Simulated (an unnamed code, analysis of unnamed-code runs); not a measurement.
# SiO2 (P3_121): the host for defect calculations

Before any defect goes in: SiO2 (P3_121) at rest, and how it screens a charge.

Program: the unnamed code. Level of theory: plane-wave PAW DFT, PBEsol; relaxation of the host's cell and atoms, in the first sound run; inputs show where later runs differ. Results are calculated unless marked as measured.

This is a report of a sequence of runs, with most program output left out.

### Step 1. The structure

Symmetry: P3_121, No. 152, trigonal system. Conventional cell: a = 4.951 Å, b = 4.951 Å, c = 5.443 Å, α = 90.00°, β = 90.00°, γ = 120.00°. Nearest to Si lie 4 O at 1.62 Å. Nearest to O lie 2 Si at 1.62 Å. Farther neighbours and most contacts between anions are not listed.

### Step 2. Host cell relaxation

Lattice and positions are set free, within the symmetry that the program keeps.

cell/input.yaml

```yaml
crystal:
  lattice:
    - [4.9508194, 0.0, 0.0]
    - [-2.4754097, 4.2875354, 0.0]
    - [0.0, 0.0, 5.4429398]
  atoms:
    - { symbol: Si, position: [0.4707135, 0.0, 0.33333333] }
    - { symbol: Si, position: [0.0, 0.4707135, 0.66666667] }
    - { symbol: Si, position: [0.5292865, 0.5292865, 0.0] }
    - { symbol: O, position: [0.4126695, 0.2664252, 0.2141206] }
    - { symbol: O, position: [0.7335748, 0.1462443, 0.54745393] }
    - { symbol: O, position: [0.8537557, 0.5873305, 0.88078727] }
    - { symbol: O, position: [0.2664252, 0.4126695, 0.7858794] }
    - { symbol: O, position: [0.1462443, 0.7335748, 0.45254607] }
    - { symbol: O, position: [0.5873305, 0.8537557, 0.11921273] }
basis:
  ecutwfc: 420
  xc_grid: 2
hamiltonian:
  xc: pbesol
kpoints:
  mp_grid: { grid: [7, 7, 5] }
scf:
  occupations: { method: fixed }
  max_iter: 100
relax:
  f_tol: 0.005
  max_steps: 60
  cell: {}
output:
  forces: true
  stress: true
checkpoint:
  write: "../cell.run"
  compress: false
  write_wavefunctions: false
  write_every: 100000
```

Run with:

```bash
$ dft run input.yaml --threads 4 --pin off --max-ram 7536MiB --backend cpu --events-out ev --progress --plain --runs-dir out
```

Wall time 4.3 s (4 threads of Intel Xeon Platinum 8488C (Sapphire Rapids), shared host); peak memory 0.47 GiB; 13 s of CPU time.

Little changed from the start: no atom moved by 0.005 Å and no cell edge by 0.1 %.

This step gave:

```yaml
pressure: -0.005530 GPa
```

### Step 3. Dielectric tensors of the host

The response to a uniform electric field gives the electronic dielectric tensor.

This step: plane-wave PAW DFPT, PBEsol; dielectric tensors, Born charges and zone-centre modes of the host (unnamed code).

eps/input.yaml

```yaml
crystal:
  lattice:
    - [4.9508194174, 0.0, 0.0]
    - [-2.4754097087, 4.287535385, 0.0]
    - [0.0, 0.0, 5.4429398]
  atoms:
    - { symbol: Si, position: [0.4707135, 0.0, 0.3333333333] }
    - { symbol: Si, position: [0.0, 0.4707135, 0.6666666667] }
    - { symbol: Si, position: [0.5292865, 0.5292865, 0.0] }
    - { symbol: O, position: [0.4126695, 0.2664252, 0.2141206] }
    - { symbol: O, position: [0.7335748, 0.1462443, 0.5474539333] }
    - { symbol: O, position: [0.8537557, 0.5873305, 0.8807872667] }
    - { symbol: O, position: [0.2664252, 0.4126695, 0.7858794] }
    - { symbol: O, position: [0.1462443, 0.7335748, 0.4525460667] }
    - { symbol: O, position: [0.5873305, 0.8537557, 0.1192127333] }
basis:
  ecutwfc: 420
hamiltonian:
  xc: pbesol
kpoints:
  mp_grid: { grid: [6, 6, 5] }
scf:
  occupations: { method: fixed }
  max_iter: 100
phonons:
  method: dfpt
  dielectric: true
  rigid_motions: translations
```

Wall time 66 s (4 threads); peak memory 1.6 GiB.

Electronic dielectric tensor:

```
2.48 0.00 0.00
0.00 2.48 0.00
0.00 0.00 2.52
```

Static dielectric tensor:

```
4.62 0.00 0.00
0.00 4.62 0.00
0.00 0.00 4.84
```

The principal values of the electronic dielectric tensor are 2.48, 2.48 and 2.52. The principal values of the static dielectric tensor are 4.62, 4.62 and 4.84.

### Step 4. Defect free supercell relaxed from its symmetric sites

This cell, the one that will hold the defects, is built from the relaxed host. Its coarser k-points can move the atoms a little, so it is relaxed from the symmetric sites, as the reference for the test of stability.

This step: plane-wave PAW DFT, PBEsol; relaxation of the defect-free supercell from its symmetric sites (unnamed code).

System of this step: SiO2 (P3_121). The cell holds 72 atoms: 24 Si and 48 O. Cell: a = 9.902 Å, b = 9.902 Å, c = 10.886 Å, α = 90.0°, β = 90.0°, γ = 120.0°.

pristine.symmetric/input.yaml

```yaml
crystal:
  lattice:
    - [9.9016388347, 0.0, 0.0]
    - [-4.9508194174, 8.5750707699, 0.0]
    - [0.0, 0.0, 10.8858796]
  atoms:
    - { symbol: Si, position: [0.23535675, 0.0, 0.1666666666] }
    - { symbol: Si, position: [0.0, 0.23535675, 0.3333333334] }
    - { symbol: Si, position: [0.26464325, 0.26464325, 0.0] }
    - { symbol: O, position: [0.20633475, 0.1332126, 0.1070603] }
    - { symbol: O, position: [0.3667874, 0.07312215, 0.2737269666] }
    - { symbol: O, position: [0.42687785, 0.29366525, 0.4403936334] }
    - { symbol: O, position: [0.1332126, 0.20633475, 0.3929397] }
    - { symbol: O, position: [0.07312215, 0.3667874, 0.2262730334] }
[... 60 atom lines left out ...]
    - { symbol: O, position: [0.92687785, 0.79366525, 0.9403936334] }
    - { symbol: O, position: [0.6332126, 0.70633475, 0.8929397] }
    - { symbol: O, position: [0.57312215, 0.8667874, 0.7262730334] }
    - { symbol: O, position: [0.79366525, 0.92687785, 0.5596063666] }
basis:
  ecutwfc: 420
  xc_grid: 2
hamiltonian:
  xc: pbesol
kpoints:
  mp_grid: { grid: [1, 1, 1] }
scf:
  occupations: { method: fermi_dirac, width: 0.01 }
  max_iter: 80
output:
  forces: true
relax:
  f_tol: 0.01
  max_steps: 60
  escape_saddle: false
checkpoint:
  write: "../pristine.symmetric.run"
  compress: false
  write_wavefunctions: false
  write_every: 100000
```

The job ended after 4.2 s (4 threads; peak memory 1.1 GiB; 15 s of CPU time).

Hardly anything moved in the relaxation; the energy changed by under 0.2 meV an atom.

### Step 5. Defect free supercell relaxed from displaced atoms

This step: plane-wave PAW DFT, PBEsol; relaxation of the defect-free supercell from random displacements, a test of the host's stability (unnamed code).

pristine.rattled/input.yaml, as its differences from pristine.symmetric/input.yaml of step 4:

```diff
@@ -92,6 +92,6 @@
   f_tol: 0.01
-  max_steps: 60
-  escape_saddle: false
+  max_steps: 120
+  random_displacement: { amplitude: 0.08, seed: 57 }
 checkpoint:
-  write: "../pristine.symmetric.run"
+  write: "../pristine.rattled.run"
   compress: false
```

It took 13 s on 4 threads; peak memory 1.1 GiB.

Relaxation path:

```
step  energy less that of the first step (eV)  largest force component (eV/Å)
   1                                   0.0000                          7.4955
   2                                  -4.9515                          4.5058
   3                                  -8.2004                          0.1131
   4                                  -8.2148                          0.0049
   5                                  -8.2148                          0.0049
```

The atoms that moved most (Å, from the sites as typed, ahead of the random displacement, the mean shift of all atoms taken out):

```
atom      dx      dy      dz  length
 O44  -0.009   0.006   0.008   0.014
 O17  -0.001   0.011   0.008   0.013
 O32   0.007   0.006  -0.008   0.012
 O71  -0.002   0.010   0.005   0.011
 O45  -0.009  -0.006   0.002   0.011
 O24  -0.005   0.008  -0.006   0.011
  O9   0.009   0.004   0.003   0.011
 O16  -0.005   0.002   0.007   0.009
```

The relaxation ends 114 meV an atom lower than the displaced start, with a largest force component of 0.0049 eV/Å.

### Step 6. Outcome

```
primitive cell vectors, lengths                                      : 4.951, 4.951, 5.443 Å
electronic dielectric constant                                       : principal values (2.48, 2.48, 2.52)
static dielectric constant                                           : principal values (4.62, 4.62, 4.84)
gap on the k-mesh of the response run (PBEsol)                       : 5.72 eV
supercell relaxed in its symmetry less the displaced and relaxed one : 0.000 eV
```

In words: Step 5: The energy fell by 8.215 eV from the randomly displaced start; against the sites as typed, O44 ends farthest off, by 0.01 Å, once the mean shift is taken out. The displaced cell ends within 0.01 eV of the symmetric one relaxed in its symmetry, so no lower structure shows in this supercell. The k-mesh can miss the band edges, so this gap is an upper bound at this level. All at zero temperature.

[Logs are printed without paths, hosts, clocks, repeated set-up lines and the standing remarks that a program may print on its own settings, such as how far it seeks lower states.]

[Hosts, paths, dates, database ids (printed as entryN), source tags and the programs' standing remarks are cut or masked in the printed files.]

[Runs of the host that timed out are not shown.]

[For some hosts the program warned that the k-mesh of the response run may be too coarse for force constants and the static dielectric constant; such warnings are not always shown.]
